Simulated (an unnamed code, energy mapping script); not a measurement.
# MnSb: J from the energies of magnetic orders

Aim: the exchange couplings of MnSb from the energies of a few collinear orders, and the ordering temperature that they give.

Program: the unnamed code. Level of theory: PBE; plane waves, collinear spin, no spin–orbit coupling. Results are calculated unless marked as measured.

This is a report of a sequence of runs, with most program output left out.

The database entry behind the starting cell differs from later determinations by our own check (a about 0.5 % long), so it need not match the best structure at ambient conditions.

In doubt: warnings of the run leave room for a lower electronic state (steps 4, 6, 7, 8, 10), so energies may not be the lowest and differences between runs may mislead.

### 1. Set-up

The structure is hexagonal, space group P6_3/mmc (No. 194). The conventional cell has a = 4.150 Å, b = 4.150 Å, c = 5.780 Å, α = 90.00°, β = 90.00°, γ = 120.00°. Mn has 6 Sb at 2.80 Å and 2 Mn at 2.89 Å nearest. Nearest to Sb lie 6 Mn at 2.80 Å. Farther neighbours are not listed.

As a file:

```cif
data_structure
_symmetry_space_group_name_H-M 'P6_3/mmc'
_symmetry_Int_Tables_number 194
_cell_length_a 4.1500
_cell_length_b 4.1500
_cell_length_c 5.7800
_cell_angle_alpha 90.000
_cell_angle_beta 90.000
_cell_angle_gamma 120.000
_cell_volume 86.21
loop_
_atom_site_label
_atom_site_type_symbol
_atom_site_symmetry_multiplicity
_atom_site_Wyckoff_symbol
_atom_site_fract_x
_atom_site_fract_y
_atom_site_fract_z
_atom_site_occupancy
Mn1 Mn 2 a 0.00000 0.00000 0.00000 1
Sb1 Sb 2 c 0.33333 0.66667 0.25000 1
```

No correction acts on the open shell here, which makes this the cheap baseline.

### 2. Which atoms carry moments

One run in the crystal's own cell, under PBE with U = 3.6 eV on Mn d, ortho-atomic projectors, shows which elements keep a moment. Transition or f elements with 0.3 μB or more enter the spin model; moments induced on other atoms do not.

input.yaml

```yaml
crystal:
  lattice:
    - [4.15, 0.0, 0.0]
    - [-2.075, 3.594005426, 0.0]
    - [0.0, 0.0, 5.78]
  atoms:
    - { symbol: Mn, position: [0.0, 0.0, 0.0], spin: 3.5 }
    - { symbol: Mn, position: [0.0, 0.0, 0.5], spin: 3.5 }
    - { symbol: Sb, position: [0.333333333, 0.666666667, 0.25] }
    - { symbol: Sb, position: [0.666666667, 0.333333333, 0.75] }
magnetization:
  spin_polarized: true
kpoints:
  mp_grid: { grid: [11, 11, 7] }
hamiltonian:
  xc: pbe
  hubbard:
    sites: [{ species: Mn, l: d, u_eff: 3.6 }]
    projectors: ortho-atomic
scf:
  occupations: { method: fermi_dirac, width: 0.1 }
output:
  eigenvalues: true
```

Started as:

```
dft run input.yaml --threads 4 --pin off --max-ram 8192MiB --backend cpu --events-out ev --progress --plain --runs-dir out
```

Run time: 8.6 s. Hardware: 4 threads of Arm Neoverse V2, shared host; peak memory 0.69 GiB.

Spin moment in the sphere by atom:

```
atom  spin moment in the sphere (μB)
 Mn1                            4.15
 Mn2                            4.15
 Sb3                           -0.18
 Sb4                           -0.18
```

The run ends ferromagnetic; Mn carries the moments.

### 3. Order 1: parallel, cell A of 4 atoms

Each cell gets its own parallel run on the same mesh, so that most of the mesh error cancels in the differences.

input.yaml: that of step 2 with these lines changed.

```diff
@@ -16,5 +16,2 @@
   xc: pbe
-  hubbard:
-    sites: [{ species: Mn, l: d, u_eff: 3.6 }]
-    projectors: ortho-atomic
 scf:
@@ -23 +20,5 @@
   eigenvalues: true
+  write_density: true
+  write_potential: true
+  elf: true
+  volumetric_format: npy
```

The job ended after 9.9 s (4 threads; peak memory 0.63 GiB).

Spin moment in the sphere by atom:

```
atom  spin moment in the sphere (μB)
 Mn1                            3.43
 Mn2                            3.43
 Sb3                           -0.12
 Sb4                           -0.12
```

The run ends ferromagnetic.

Spin density in the ac plane at fractional y = 0.000, with atoms of Mn within 0.2 Å of it.

Values in e/Å³, 19 rows by 14 columns, each cell a mean:
```
4.1 2.4 0.6 0.2 0.0 0.0 0.0 0.0 0.0 0.0 0.1 0.2 1.1 2.9
1.3 0.8 0.3 0.1 0.0 0.0 0.0 0.0 0.0 0.0 0.0 0.1 0.4 1.0
0.2 0.1 0.1 0.0 0.0 0.0 0.0 0.0 0.0 0.0 0.0 0.0 0.1 0.2
0.0 0.0 0.0 0.0 0.0 0.0 0.0 0.0 0.0 0.0 0.0 0.0 0.0 0.0
0.0 0.0 0.0 0.0 0.0 0.0 0.0 0.0 0.0 0.0 0.0 0.0 0.0 0.0
0.0 0.0 0.0 0.0 0.0 0.0 0.0 0.0 0.0 0.0 0.0 0.0 0.0 0.0
0.3 0.2 0.1 0.0 0.0 0.0 0.0 0.0 0.0 0.0 0.0 0.1 0.1 0.2
1.5 1.0 0.3 0.1 0.0 0.0 0.0 0.0 0.0 0.0 0.1 0.1 0.5 1.1
4.8 2.8 0.6 0.2 0.0 0.0 0.0 0.0 0.0 0.0 0.1 0.2 1.2 3.4
5.7 3.2 0.7 0.2 0.0 0.0 0.0 0.0 0.0 0.0 0.1 0.3 1.4 4.0
2.5 1.5 0.4 0.1 0.0 0.0 0.0 0.0 0.0 0.0 0.1 0.2 0.7 1.8
0.5 0.4 0.1 0.1 0.0 0.0 0.0 0.0 0.0 0.0 0.0 0.1 0.2 0.4
0.1 0.1 0.0 0.0 0.0 0.0 0.0 0.0 0.0 0.0 0.0 0.0 0.1 0.1
0.0 0.0 0.0 0.0 0.0 0.0 0.0 0.0 0.0 0.0 0.0 0.0 0.0 0.0
0.0 0.0 0.0 0.0 0.0 0.0 0.0 0.0 0.0 0.0 0.0 0.0 0.0 0.0
0.1 0.1 0.0 0.0 0.0 0.0 0.0 0.0 0.0 0.0 0.0 0.0 0.1 0.1
0.6 0.4 0.2 0.1 0.0 0.0 0.0 0.0 0.0 0.0 0.0 0.1 0.2 0.5
3.1 1.9 0.5 0.2 0.0 0.0 0.0 0.0 0.0 0.0 0.1 0.2 0.9 2.3
6.0 3.4 0.7 0.2 0.1 0.0 0.0 0.0 0.0 0.0 0.1 0.3 1.5 4.2
```
Columns run along a (4.2 Å), rows up along c (5.8 Å). Atoms in or near the plane, at fractional coordinates: Mn at (0.00, 0.00), Mn at (0.00, 0.50).

ELF in the ac plane at fractional y = 0.000, with atoms of Mn within 0.2 Å of it. It is the smooth field of the valence electrons, not physical close to the nuclei.

Values, 19 rows by 14 columns, each cell a mean:
```
0.82 0.71 0.39 0.18 0.21 0.29 0.31 0.31 0.31 0.27 0.17 0.21 0.53 0.75
0.58 0.47 0.24 0.17 0.29 0.38 0.41 0.41 0.40 0.36 0.23 0.17 0.32 0.51
0.24 0.20 0.17 0.26 0.42 0.48 0.47 0.46 0.48 0.47 0.36 0.23 0.17 0.21
0.21 0.22 0.29 0.39 0.50 0.50 0.45 0.43 0.47 0.51 0.47 0.36 0.25 0.22
0.30 0.31 0.37 0.45 0.52 0.50 0.43 0.42 0.46 0.51 0.50 0.43 0.34 0.31
0.20 0.21 0.27 0.38 0.49 0.50 0.45 0.44 0.47 0.51 0.46 0.35 0.24 0.21
0.30 0.23 0.17 0.23 0.40 0.47 0.46 0.45 0.47 0.46 0.34 0.20 0.18 0.25
0.62 0.50 0.25 0.17 0.28 0.37 0.40 0.39 0.39 0.35 0.22 0.17 0.35 0.54
0.85 0.74 0.41 0.19 0.20 0.27 0.30 0.30 0.29 0.26 0.16 0.23 0.56 0.78
0.87 0.77 0.44 0.20 0.19 0.26 0.28 0.28 0.28 0.25 0.16 0.24 0.59 0.81
0.72 0.61 0.31 0.17 0.24 0.33 0.36 0.36 0.35 0.31 0.19 0.18 0.43 0.65
0.40 0.31 0.18 0.20 0.36 0.44 0.45 0.44 0.45 0.43 0.29 0.18 0.22 0.34
0.19 0.18 0.22 0.33 0.47 0.50 0.46 0.45 0.48 0.50 0.42 0.29 0.19 0.18
0.27 0.29 0.35 0.44 0.52 0.50 0.44 0.42 0.46 0.51 0.50 0.41 0.32 0.28
0.26 0.27 0.34 0.43 0.51 0.50 0.44 0.42 0.46 0.51 0.49 0.41 0.31 0.27
0.21 0.18 0.20 0.30 0.45 0.49 0.46 0.45 0.48 0.49 0.40 0.27 0.18 0.19
0.44 0.34 0.18 0.19 0.34 0.43 0.44 0.44 0.44 0.41 0.28 0.17 0.23 0.38
0.77 0.65 0.35 0.17 0.22 0.31 0.34 0.34 0.33 0.29 0.18 0.20 0.48 0.70
0.88 0.78 0.45 0.20 0.18 0.25 0.28 0.28 0.27 0.24 0.16 0.24 0.60 0.82
```
Columns run along a (4.2 Å), rows up along c (5.8 Å). Atoms in or near the plane, at fractional coordinates: Mn at (0.00, 0.00), Mn at (0.00, 0.50).

### 4. Run 2 (compensated +−; cell A, 4 atoms)

This order reverses 2 of the 2 neighbours at 2.89 Å, 0 of the 6 neighbours at 4.15 Å and 12 of the 12 neighbours at 5.06 Å, counted for an average magnetic atom.

input.yaml: that of step 3 with these lines changed.

```diff
@@ -7,3 +7,3 @@
     - { symbol: Mn, position: [0.0, 0.0, 0.0], spin: 3.5 }
-    - { symbol: Mn, position: [0.0, 0.0, 0.5], spin: 3.5 }
+    - { symbol: Mn, position: [0.0, 0.0, 0.5], spin: -3.5 }
     - { symbol: Sb, position: [0.333333333, 0.666666667, 0.25] }
```

The job ended after 14 s (4 threads; peak memory 0.75 GiB).

Spin moment in the sphere by atom:

```
atom  spin moment in the sphere (μB)
 Mn1                            3.36
 Mn2                           -3.36
 Sb3                            0.00
 Sb4                            0.00
```

The run ends antiferromagnetic, 111.46 meV a magnetic atom above the parallel order of its cell (energies taken at zero occupation width, not the printed F).

Spin density in the ac plane at fractional y = 0.000, with atoms of Mn within 0.2 Å of it.

Values in e/Å³, 19 rows by 14 columns, each cell a mean:
```
 4.1  2.3  0.5  0.2  0.0  0.0  0.0  0.0  0.0  0.0  0.1  0.2  1.0  2.9
 1.4  0.8  0.3  0.1  0.0  0.0  0.0  0.0  0.0  0.0  0.0  0.1  0.4  1.0
 0.2  0.2  0.1  0.0  0.0  0.0  0.0  0.0  0.0  0.0  0.0  0.0  0.1  0.2
 0.1  0.1  0.0  0.0  0.0  0.0  0.0  0.0  0.0  0.0  0.0  0.0  0.0  0.1
 0.0  0.0  0.0  0.0  0.0  0.0  0.0  0.0  0.0  0.0  0.0  0.0  0.0  0.0
-0.1 -0.1  0.0  0.0  0.0  0.0  0.0  0.0  0.0  0.0  0.0  0.0  0.0 -0.1
-0.3 -0.2 -0.1  0.0  0.0  0.0  0.0  0.0  0.0  0.0  0.0 -0.1 -0.2 -0.3
-1.6 -1.0 -0.3 -0.1  0.0  0.0  0.0  0.0  0.0  0.0  0.0 -0.1 -0.5 -1.2
-4.7 -2.7 -0.6 -0.2  0.0  0.0  0.0  0.0  0.0  0.0 -0.1 -0.2 -1.2 -3.3
-5.5 -3.1 -0.7 -0.2  0.0  0.0  0.0  0.0  0.0  0.0 -0.1 -0.3 -1.4 -3.9
-2.5 -1.5 -0.4 -0.1  0.0  0.0  0.0  0.0  0.0  0.0 -0.1 -0.2 -0.7 -1.8
-0.6 -0.4 -0.1 -0.1  0.0  0.0  0.0  0.0  0.0  0.0  0.0 -0.1 -0.2 -0.5
-0.1 -0.1 -0.1  0.0  0.0  0.0  0.0  0.0  0.0  0.0  0.0  0.0 -0.1 -0.1
 0.0  0.0  0.0  0.0  0.0  0.0  0.0  0.0  0.0  0.0  0.0  0.0  0.0  0.0
 0.0  0.0  0.0  0.0  0.0  0.0  0.0  0.0  0.0  0.0  0.0  0.0  0.0  0.0
 0.2  0.1  0.1  0.0  0.0  0.0  0.0  0.0  0.0  0.0  0.0  0.0  0.1  0.1
 0.7  0.4  0.2  0.1  0.0  0.0  0.0  0.0  0.0  0.0  0.0  0.1  0.3  0.5
 3.1  1.8  0.5  0.1  0.0  0.0  0.0  0.0  0.0  0.0  0.1  0.2  0.8  2.2
 5.8  3.3  0.7  0.2  0.0  0.0  0.0  0.0  0.0  0.0  0.1  0.3  1.4  4.1
```
Columns run along a (4.2 Å), rows up along c (5.8 Å). Atoms in or near the plane, at fractional coordinates: Mn at (0.00, 0.00), Mn at (0.00, 0.50).

ELF in the ac plane at fractional y = 0.000, with atoms of Mn within 0.2 Å of it. It is the smooth field of the valence electrons, not physical close to the nuclei.

Ten even steps from '_' (0.15) to '@' (0.88), each cell a mean:
```
@@##--____..::::::..____++%%
++==..__..--------::..__::==
______..--==========::..____
____..--======--======::..__
..::::==++==----==++==--::::
____..--======--======::____
..____..--==========::____..
**==..__..::------::____::++
@@%%--____..........____++%%
@@%%--____..........__..++@@
##**::__..::::::::::____--**
::..____::--==--==--..____::
______::============--..____
....::--++==----======--::..
....::--++==----======--....
______::============--..____
--::____::----------..__..::
%%**::____::::::::..____==##
@@%%--____..........__..**@@
```
Columns run along a (4.2 Å), rows up along c (5.8 Å). Atoms in or near the plane, at fractional coordinates: Mn at (0.00, 0.00), Mn at (0.00, 0.50).

### 5. Run 3 (parallel; cell B, 8 atoms)

A new cell needs its own zero of energy.

input.yaml

```yaml
crystal:
  lattice:
    - [-4.15, 0.0, 0.0]
    - [0.0, 0.0, -5.78]
    - [0.0, -7.188010852, 0.0]
  atoms:
    - { symbol: Mn, position: [0.5, 0.0, 0.5], spin: 3.5 }
    - { symbol: Mn, position: [0.0, 0.0, 0.0], spin: 3.5 }
    - { symbol: Mn, position: [0.5, 0.5, 0.5], spin: 3.5 }
    - { symbol: Mn, position: [0.0, 0.5, 0.0], spin: 3.5 }
    - { symbol: Sb, position: [0.500000001, 0.75, 0.166666666] }
    - { symbol: Sb, position: [0.0, 0.75, 0.666666666] }
    - { symbol: Sb, position: [0.0, 0.25, 0.333333334] }
    - { symbol: Sb, position: [0.499999999, 0.25, 0.833333334] }
magnetization:
  spin_polarized: true
kpoints:
  mp_grid: { grid: [9, 7, 6] }
hamiltonian:
  xc: pbe
scf:
  occupations: { method: fermi_dirac, width: 0.1 }
output:
  eigenvalues: true
```

It took 51 s on 4 threads; peak memory 1.7 GiB.

The run ends ferromagnetic. For each magnetic atom its energy differs from the parallel run of the first cell by 0.74 meV, an error that one common reference would have brought in.

### 6. Compensated +−+− start in cell B (8 atoms)

This order reverses 0 of the 2 neighbours at 2.89 Å, 4 of the 6 neighbours at 4.15 Å and 8 of the 12 neighbours at 5.06 Å, counted for an average magnetic atom.

input.yaml, the sections that differ from step 5:

```yaml
crystal:
  lattice:
    - [-4.15, 0.0, 0.0]
    - [0.0, 0.0, -5.78]
    - [0.0, -7.188010852, 0.0]
  atoms:
    - { symbol: Mn, position: [0.5, 0.0, 0.5], spin: 3.5 }
    - { symbol: Mn, position: [0.0, 0.0, 0.0], spin: -3.5 }
    - { symbol: Mn, position: [0.5, 0.5, 0.5], spin: 3.5 }
    - { symbol: Mn, position: [0.0, 0.5, 0.0], spin: -3.5 }
    - { symbol: Sb, position: [0.500000001, 0.75, 0.166666666] }
    - { symbol: Sb, position: [0.0, 0.75, 0.666666666] }
    - { symbol: Sb, position: [0.0, 0.25, 0.333333334] }
    - { symbol: Sb, position: [0.499999999, 0.25, 0.833333334] }
# magnetization, kpoints, hamiltonian, scf, output: as in step 5
```

The job ended after 3.1 min (4 threads; peak memory 5.4 GiB; 12 min of CPU time).

The run ends antiferromagnetic, 91.20 meV a magnetic atom above the parallel order of its cell (energies taken at zero occupation width, not the printed F).

### 7. Run 5 (compensated +−−+; cell B, 8 atoms)

This order reverses 2 of the 2 neighbours at 2.89 Å, 4 of the 6 neighbours at 4.15 Å and 4 of the 12 neighbours at 5.06 Å, counted for an average magnetic atom.

input.yaml: that of step 6 with these lines changed.

```diff
@@ -8,4 +8,4 @@
     - { symbol: Mn, position: [0.0, 0.0, 0.0], spin: -3.5 }
-    - { symbol: Mn, position: [0.5, 0.5, 0.5], spin: 3.5 }
-    - { symbol: Mn, position: [0.0, 0.5, 0.0], spin: -3.5 }
+    - { symbol: Mn, position: [0.5, 0.5, 0.5], spin: -3.5 }
+    - { symbol: Mn, position: [0.0, 0.5, 0.0], spin: 3.5 }
     - { symbol: Sb, position: [0.500000001, 0.75, 0.166666666] }
```

Elapsed: 34 s, on 4 threads; peak memory 1.5 GiB; 2.2 min of CPU time.

The run ends antiferromagnetic, 95.34 meV a magnetic atom above the parallel order of its cell (energies taken at zero occupation width, not the printed F).

### 8. Uncompensated +++− start in cell B (8 atoms)

This order reverses 1 of the 2 neighbours at 2.89 Å, 2 of the 6 neighbours at 4.15 Å and 6 of the 12 neighbours at 5.06 Å, counted for an average magnetic atom.

input.yaml, the sections that differ from step 7:

```yaml
crystal:
  lattice:
    - [-4.15, 0.0, 0.0]
    - [0.0, 0.0, -5.78]
    - [0.0, -7.188010852, 0.0]
  atoms:
    - { symbol: Mn, position: [0.5, 0.0, 0.5], spin: 3.5 }
    - { symbol: Mn, position: [0.0, 0.0, 0.0], spin: 3.5 }
    - { symbol: Mn, position: [0.5, 0.5, 0.5], spin: 3.5 }
    - { symbol: Mn, position: [0.0, 0.5, 0.0], spin: -3.5 }
    - { symbol: Sb, position: [0.500000001, 0.75, 0.166666666] }
    - { symbol: Sb, position: [0.0, 0.75, 0.666666666] }
    - { symbol: Sb, position: [0.0, 0.25, 0.333333334] }
    - { symbol: Sb, position: [0.499999999, 0.25, 0.833333334] }
# magnetization, kpoints, hamiltonian, scf, output: as in step 7
```

The job ended after 76 s (4 threads; peak memory 2.1 GiB; 5 min of CPU time).

The run ends ferrimagnetic, 77.75 meV a magnetic atom above the parallel order of its cell (energies taken at zero occupation width, not the printed F).

### 9. Run 7 (parallel; cell C, 8 atoms)

The parallel order again, as the reference for this cell.

This run holds the same structure in another cell (b 5.780 → 4.150 Å, c 7.188 → 11.560 Å, γ 90.0 → 120.0°).

input.yaml

```yaml
crystal:
  lattice:
    - [4.15, 0.0, 0.0]
    - [-2.075, 3.594005426, 0.0]
    - [0.0, 0.0, 11.56]
  atoms:
    - { symbol: Mn, position: [0.0, 0.0, 0.0], spin: 3.5 }
    - { symbol: Mn, position: [0.0, 0.0, 0.5], spin: 3.5 }
    - { symbol: Mn, position: [0.0, 0.0, 0.25], spin: 3.5 }
    - { symbol: Mn, position: [0.0, 0.0, 0.75], spin: 3.5 }
    - { symbol: Sb, position: [0.333333333, 0.666666667, 0.125] }
    - { symbol: Sb, position: [0.333333333, 0.666666667, 0.625] }
    - { symbol: Sb, position: [0.666666667, 0.333333333, 0.375] }
    - { symbol: Sb, position: [0.666666667, 0.333333333, 0.875] }
magnetization:
  spin_polarized: true
kpoints:
  mp_grid: { grid: [11, 11, 4] }
hamiltonian:
  xc: pbe
scf:
  occupations: { method: fermi_dirac, width: 0.1 }
output:
  eigenvalues: true
```

It took 26 s on 4 threads; peak memory 1.2 GiB.

The run ends ferromagnetic. For each magnetic atom its energy differs from the parallel run of the first cell by -0.10 meV, an error that one common reference would have brought in.

### 10. Run 8 (compensated +−+−; cell C, 8 atoms)

This order reverses 1 of the 2 neighbours at 2.89 Å, 0 of the 6 neighbours at 4.15 Å and 6 of the 12 neighbours at 5.06 Å, counted for an average magnetic atom.

input.yaml, the sections that differ from step 9:

```yaml
crystal:
  lattice:
    - [4.15, 0.0, 0.0]
    - [-2.075, 3.594005426, 0.0]
    - [0.0, 0.0, 11.56]
  atoms:
    - { symbol: Mn, position: [0.0, 0.0, 0.0], spin: 3.5 }
    - { symbol: Mn, position: [0.0, 0.0, 0.5], spin: -3.5 }
    - { symbol: Mn, position: [0.0, 0.0, 0.25], spin: 3.5 }
    - { symbol: Mn, position: [0.0, 0.0, 0.75], spin: -3.5 }
    - { symbol: Sb, position: [0.333333333, 0.666666667, 0.125] }
    - { symbol: Sb, position: [0.333333333, 0.666666667, 0.625] }
    - { symbol: Sb, position: [0.666666667, 0.333333333, 0.375] }
    - { symbol: Sb, position: [0.666666667, 0.333333333, 0.875] }
# magnetization, kpoints, hamiltonian, scf, output: as in step 9
```

The job ended after 28 s (4 threads; peak memory 1.1 GiB; 1.8 min of CPU time).

The run ends antiferromagnetic, 48.68 meV a magnetic atom above the parallel order of its cell (energies taken at zero occupation width, not the printed F).

### 11. Mapping onto a Heisenberg model

Each energy difference is a sum of couplings weighted by the pairs that the order reverses. A few near shells are fitted to the differences by least squares. Energies are those extrapolated to zero occupation width, not the free energies F.

The orders that converged (zero: parallel moments in the same cell):

```
                       order  atoms  energy (meV a magnetic atom)  moments (μB)  moments kept as typed  opposed neighbours at 2.89, 4.15, 5.06 Å
          parallel in cell A      4                          0.00          3.43                    yes                                   0, 0, 0
    compensated +− in cell A      4                        111.46          3.36                    yes                                  2, 0, 12
          parallel in cell B      8                          0.00          3.43                    yes                                   0, 0, 0
  compensated +−+− in cell B      8                         91.20          3.25                    yes                                   0, 4, 8
  compensated +−−+ in cell B      8                         95.34          3.40                    yes                                   2, 4, 4
uncompensated +++− in cell B      8                         77.75  3.27 to 3.42                    yes                                   1, 2, 6
          parallel in cell C      8                          0.00          3.43                    yes                                   0, 0, 0
  compensated +−+− in cell C      8                         48.68          3.36                    yes                                   1, 0, 6
```

Couplings from the energies, with E = −Σ J e·e over ordered pairs:

```
 pair  distance (Å)  neighbours  J (meV)
Mn–Mn          2.89           2     7.78
Mn–Mn          4.15           6     4.74
Mn–Mn          5.06          12     3.38
Mn–Mn          5.78           2    -1.85
```

These orders cannot tell some unfitted shells from fitted ones: the value at 4.15 Å holds J(4.15) + 2 J(7.12) + J(7.19), the value at 5.06 Å holds J(5.06) + J(7.75) and the value at 5.78 Å holds J(5.78) + 6 J(7.12); other unfitted shells add to the values wholly or in part. No temperature is drawn.

### 12. What came out

| Item | Value |
| --- | --- |
| lowest order tried | parallel |
| largest fitted value (a combination of shells), Mn–Mn at 2.89 Å | 7.78 meV |

**Reading.** Of the orders tried, MnSb prefers parallel moments under PBE. The largest fitted coupling is the Mn–Mn pair at 2.89 Å, ferromagnetic at 7.8 meV. The 5 differences hold only 4 independent equations for a pair model, so the fit of 4 couplings has none to spare and its small miss tests the pair form alone. In the fitted orders moments change by up to 5.2 % against the parallel run of the same cell, so the mapping is rough. Every order is gapless on its mesh at this level. In a metal exchange reaches farther, and a short model of fixed moments is less apt. With a near shell that the orders cannot separate, no temperature is given.

[Logs and program files are shortened in this print: banners, set-up blocks, solver, clock and traceback lines can be left out without a mark of their own.]

[Logs are printed without paths, hosts, clocks, repeated set-up lines and the standing remarks that a program may print on its own settings, such as how far it seeks lower states.]

[Hosts, paths, dates, database ids (printed as entryN), source tags and the programs' standing remarks are cut or masked in the printed files.]

[Where a cell is said to come from a database of computed structures, the database is the Materials Project.]
